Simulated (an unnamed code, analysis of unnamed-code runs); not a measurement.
## CrPO4 (Cmcm): does an added hole stay on Cr?

Question: does an added hole stay on the Cr atom where it is started in CrPO4 (Cmcm), and if so, how high is the barrier for a hop to another Cr site nearby? Model: a cell of 96 host atoms.

Calculated with the unnamed code; plane-wave PAW DFT, PBEsol+U; relaxation of all atoms of a supercell at fixed charge in a uniform background; PAW set soft_1.

## 1. Set-up

The cell holds 96 atoms: 16 Cr, 16 P and 64 O. Its edges and angles: a = 11.205 Å, b = 11.205 Å, c = 11.205 Å, α = 124.9°, β = 91.8°, γ = 113.3°. It derives from CrPO4 (space group Cmcm). Nearest the centre at fractional (0.625, 0.375, 0.500): O69 at 1.32 Å, O86 at 1.32 Å, P27 at 2.16 Å, P24 at 2.16 Å, O59 at 2.31 Å, O56 at 2.31 Å, Cr15 at 2.34 Å, Cr14 at 2.34 Å.

Hubbard terms: Cr d 5.0 eV. They were chosen, not fitted, to curb self-interaction in the shells named, the trial site's among them. The two sites are Cr14 and Cr15. The cell's shortest repeat is 10.4 Å. The host's moments were started antiferromagnetic in the unit cell, high spin; both sites carry the same spin direction.

## 2. The cell without the carrier

The neutral cell is relaxed first, from small random displacements, so that bond lengths and moments with the carrier can be set beside those of a relaxed cell without it.

neutral.relax/input.yaml reads:

```yaml
crystal:
  lattice:
    - [-5.17847984, 7.79716018, 6.16009111]
    - [5.17847984, -7.79716015, 6.16009108]
    - [5.17847984, 7.79716015, -6.16009108]
  atoms:
    - { symbol: Cr, position: [0.0, 0.0, 0.0], spin: 3.0 }
    - { symbol: Cr, position: [0.0, 0.5, 0.5], spin: 3.0 }
    - { symbol: Cr, position: [0.25, 0.25, 0.5], spin: 3.0 }
[... 1 atom line left out ...]
    - { symbol: Cr, position: [0.5, 0.0, 0.5], spin: 3.0 }
[... 2 atom lines left out ...]
    - { symbol: Cr, position: [0.75, 0.75, 0.5], spin: 3.0 }
[... 4 atom lines left out ...]
    - { symbol: Cr, position: [0.5, 0.0, 0.0], spin: -3.0 }
    - { symbol: Cr, position: [0.5, 0.5, 0.5], spin: -3.0 }
    - { symbol: Cr, position: [0.75, 0.25, 0.5], spin: -3.0 }
    - { symbol: Cr, position: [0.75, 0.75, 0.0], spin: -3.0 }
[... 2 atom lines left out ...]
    - { symbol: P, position: [0.299601, 0.125, 0.674601] }
[... 1 atom line left out ...]
    - { symbol: P, position: [0.549601, 0.375, 0.174601] }
[... 1 atom line left out ...]
    - { symbol: P, position: [0.799601, 0.125, 0.174601] }
    - { symbol: P, position: [0.799601, 0.625, 0.674601] }
[... 2 atom lines left out ...]
    - { symbol: P, position: [0.450399, 0.125, 0.325399] }
    - { symbol: P, position: [0.450399, 0.625, 0.825399] }
    - { symbol: P, position: [0.700399, 0.375, 0.825399] }
[... 2 atom lines left out ...]
    - { symbol: P, position: [0.950399, 0.625, 0.325399] }
[... 2 atom lines left out ...]
    - { symbol: O, position: [0.389811, 0.001738, 0.141549] }
    - { symbol: O, position: [0.389811, 0.501738, 0.641549] }
    - { symbol: O, position: [0.639811, 0.251738, 0.641549] }
[... 7 atom lines left out ...]
    - { symbol: O, position: [0.610189, 0.498262, 0.358451] }
[... 1 atom line left out ...]
    - { symbol: O, position: [0.860189, 0.248262, 0.358451] }
    - { symbol: O, position: [0.860189, 0.748262, 0.858451] }
[... 2 atom lines left out ...]
    - { symbol: O, position: [0.360189, 0.001738, 0.611928] }
[... 1 atom line left out ...]
    - { symbol: O, position: [0.610189, 0.251738, 0.111928] }
    - { symbol: O, position: [0.610189, 0.751738, 0.611928] }
[... 1 atom line left out ...]
    - { symbol: O, position: [0.860189, 0.501738, 0.611928] }
[... 2 atom lines left out ...]
    - { symbol: O, position: [0.389811, 0.248262, 0.388072] }
[... 1 atom line left out ...]
    - { symbol: O, position: [0.639811, 0.498262, 0.888072] }
    - { symbol: O, position: [0.639811, 0.998262, 0.388072] }
[... 1 atom line left out ...]
    - { symbol: O, position: [0.889811, 0.748262, 0.388072] }
[... 2 atom lines left out ...]
    - { symbol: O, position: [0.355892, 0.479177, 0.376715] }
[... 1 atom line left out ...]
    - { symbol: O, position: [0.605892, 0.229177, 0.376715] }
    - { symbol: O, position: [0.605892, 0.729177, 0.876715] }
    - { symbol: O, position: [0.855892, 0.479177, 0.876715] }
[... 1 atom line left out ...]
    - { symbol: O, position: [0.102461, 0.479177, 0.623285] }
[... 1 atom line left out ...]
    - { symbol: O, position: [0.352461, 0.229177, 0.623285] }
[... 3 atom lines left out ...]
    - { symbol: O, position: [0.852461, 0.229177, 0.123285] }
    - { symbol: O, position: [0.852461, 0.729177, 0.623285] }
[... 2 atom lines left out ...]
    - { symbol: O, position: [0.394108, 0.270823, 0.123285] }
[... 1 atom line left out ...]
    - { symbol: O, position: [0.644108, 0.020823, 0.123285] }
    - { symbol: O, position: [0.644108, 0.520823, 0.623285] }
    - { symbol: O, position: [0.894108, 0.270823, 0.623285] }
[... 3 atom lines left out ...]
    - { symbol: O, position: [0.397539, 0.020823, 0.376715] }
    - { symbol: O, position: [0.397539, 0.520823, 0.876715] }
[... 3 atom lines left out ...]
    - { symbol: O, position: [0.897539, 0.520823, 0.376715] }
basis:
  ecutwfc: 420
  xc_grid: 2
hamiltonian:
  xc: pbesol
  hubbard:
    sites: [{ species: Cr, l: d, u_eff: 5.0 }]
    projectors: ortho-atomic
  pseudopotentials: { kind: paw, paw: { folder: soft_1 }, xc_functional: pbe }
kpoints:
  mp_grid: { grid: [1, 1, 1] }
magnetization:
  spin_polarized: true
  initial_magnetization: 0
  spin_locking: { lock_magnetization: hard }
scf:
  occupations: { method: fermi_dirac, width: 0.01 }
  max_iter: 120
  lower_state_search: "off"
output:
  forces: true
relax:
  f_tol: 0.02
  max_steps: 70
  random_displacement: { amplitude: 0.04, seed: 8270 }
checkpoint:
  write: "../neutral.relax.run"
  compress: false
  write_wavefunctions: true
  write_every: 100000
```

Command:

```
$ dft run input.yaml --threads 8 --pin off --max-ram 18841MiB --backend cpu --events-out ev --progress --plain --runs-dir out
```

Numbers of over 12 decimals in the logs are rounded to 6 here.

Output:

```text
[... repeated set-up lines and file paths are left out, and long positions are rounded to six places ...]
Engine: dft, aarch64-unknown-linux-gnu
Pseudopotentials: kind: paw
Pseudopotential: Cr, paw, valence charge 14, recommended cutoff 420 eV (normal), soft_1/Cr.paw
Pseudopotential: P, paw, valence charge 5, recommended cutoff 420 eV (normal), soft_1/P.paw
Pseudopotential: O, paw, valence charge 6, recommended cutoff 420 eV (normal), soft_1/O.paw
Functional definition: PBEsol
  exchange = pbesol_x
  correlation = pbesol_c
Crystal: 96 atoms, lattice volume = 994.915 Å³
Basis set: ecut = 420 eV, 19443 PW (Γ), exchange–correlation on 150×150×150 points (8 copies of the dense FFT grid, shifted against one another)
Bands: 440, of which v1, the nominal top of the filled ones, is band 344 counted from 1 (343 counted from 0)
Symmetry: 1 space group operations
k-points: 1
Non-local potential: Cr, projectors of the file, l = 0: 3, l = 1: 2, l = 2: 3, l = 3: 1
Non-local potential: P, projectors of the file, l = 0: 2, l = 1: 2, l = 2: 1
Non-local potential: O, projectors of the file, l = 0: 2, l = 1: 2, l = 2: 1
PAW form: soft (Blöchl's): semilocal exchange-correlation on the pseudo side does not see the compensation charge
PAW frozen core: Cr, regenerated for the run's functional, and the local potential with it (the file was generated under x = pbe(κ = 0.804, μ = 0.219515), c = pbe(β = 0.066725))
PAW frozen core: P, regenerated for the run's functional, and the local potential with it (the file was generated under x = pbe(κ = 0.804, μ = 0.219515), c = pbe(β = 0.066725))
[...]
[... 10 atoms left out ...]
  atom  56  O     -0.00068684    -0.00045486     0.00018498
  [... 2 atoms left out ...]
  atom  59  O     -0.00023909     0.00158792     0.00073281
  [... 9 atoms left out ...]
  atom  69  O      0.00014787     0.00083449     0.00164164
[...]
atom  86  O     -0.00018155    -0.00085531    -0.00091916
[...]
max |Σ_I F_I| component: 7.38e-6 eV/Å
--- Band table (eV) ---
  k-point 0 ↑: bands = ["-65.6284", "-65.6284", "-65.6284", "-65.6283", [... 432 left out ...] "16.8975", "16.8978", "16.9039", "16.9043"]
  k-point 0 ↓: bands = ["-65.6286", "-65.6286", "-65.6284", "-65.6283", [... 432 left out ...] "16.8975", "16.8978", "16.9039", "16.9042"]
Occupation matrices written to <dir>
--- Relaxed structure (5 steps of the walk, 5 accepted, 0 SCFs on fresh bases) ---
  F+E_penalty+E_count = -101320.53318042 eV   max|allowed force component| = 3.298e-3 eV/Å
  atoms:
    - { symbol: Cr, position: [-6.39359687532545e-5, -0.000292, -0.000463] }
    - { symbol: Cr, position: [-7.947966858315127e-5, 0.499711, 0.499549] }
[...]
- { symbol: Cr, position: [0.499934, 0.499727, 0.499540] }
    - { symbol: Cr, position: [0.749927, 0.249691, 0.499536] }
[...]
- { symbol: P, position: [0.799701, 0.624706, 0.674331] }
[...]
- { symbol: P, position: [0.450155, 0.124723, 0.324777] }
[...]
- { symbol: O, position: [0.639472, 0.251667, 0.641025] }
[...]
- { symbol: O, position: [0.610421, 0.497779, 0.358061] }
[...]
- { symbol: O, position: [0.860369, 0.501643, 0.611957] }
    [... 2 atoms left out ...]
    - { symbol: O, position: [0.389469, 0.247767, 0.387135] }
    [... 9 atoms left out ...]
    - { symbol: O, position: [0.605557, 0.228890, 0.375993] }
    [... 16 atoms left out ...]
    - { symbol: O, position: [0.644296, 0.520538, 0.623097] }
    [... 10 atoms left out ...]
[key lines of the parts left out:]
SCF converged after 3 iterations
Magnetization: 0.0000 μB (344.0000 up, 344.0000 down)
Free energy (F): -101320.533180 eV
Fermi energy:    8.381141 (↑ 8.381148, ↓ 8.381134) eV
```

Run time: 79 s. Hardware: 8 threads of Arm Neoverse V1, shared host; peak memory 2.8 GiB; 9.9 min of CPU time.

The largest displacement from an ideal site is 0.005 Å.

(Continued in part 2 of 2.)

[Logs are printed without paths, hosts, clocks, repeated set-up lines and the standing remarks that a program may print on its own settings, such as how far it seeks lower states.]

[Hosts, paths, dates, database ids (printed as entryN), source tags and the programs' standing remarks are cut or masked in the printed files.]
